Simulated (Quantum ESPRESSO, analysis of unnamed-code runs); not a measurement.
Entries from a set of simulations; values are calculated unless marked as measured.

### Vibrations at H_i in TaAlO4 (C2/m) from displaced atoms (Quantum ESPRESSO)

The cell holds 49 atoms: 8 Ta, 8 Al, 32 O and 1 H. Cell: a = 7.429 Å, b = 11.817 Å, c = 12.639 Å, α = 35.2°, β = 95.8°, γ = 78.5°. It derives from TaAlO4. Nearest the centre at fractional (0.326, 0.888, 0.174): O17 at 0.88 Å, H49 at 1.52 Å, Ta2 at 1.99 Å, Ta3 at 2.00 Å, O30 at 2.36 Å, O31 at 2.37 Å, O38 at 2.66 Å, O39 at 2.67 Å. The cell carries charge +1.

* method: Quantum ESPRESSO plane-wave DFT, LDA, GBRV 1.5 LDA potentials; relaxation of all atoms of a defect supercell at fixed charge in a uniform background (and 2 further levels or steps)
* program: Quantum ESPRESSO 7.5 and analysis of the unnamed code runs 0.2.0
* settings of one run: cutoff 612.256 eV, 168 bands, valence O: 6.0, H: 1.0, Al: 3.0, Ta: 13.0 e, potential kinds O: us, H: us, Al: us, Ta: us, LDA form PZ81
* cost: 25 runs, 29 min in all on 4 MPI ranks of Arm Neoverse V2, shared host (the runs of this entry)
* notes: The cell carries charge +1 in a uniform background. The program’s warnings: negative rho. Limits: harmonic modes at zero temperature, one cell at the zone centre, and LDA’s own bond lengths, which move frequencies by a few per cent; hydrogen in a bridge or a short hydrogen bond is strongly anharmonic, and modes on the outer displaced atoms depend on the cut.
* atoms displaced: 4
* highest modes: 3165, 904, 841, 778 cm⁻¹
* highest mode lies on: H49, share 0.95

The highest mode lies at 3165 cm⁻¹, with a share of 0.95 on H49. In the relaxed cell the nearest neighbours of H49 are O17 at 1.02 Å, O26 at 1.97 Å and O27 at 1.98 Å.

[Hosts, paths, dates, database ids (printed as entryN), source tags and the programs' standing remarks are cut or masked in the printed files.]
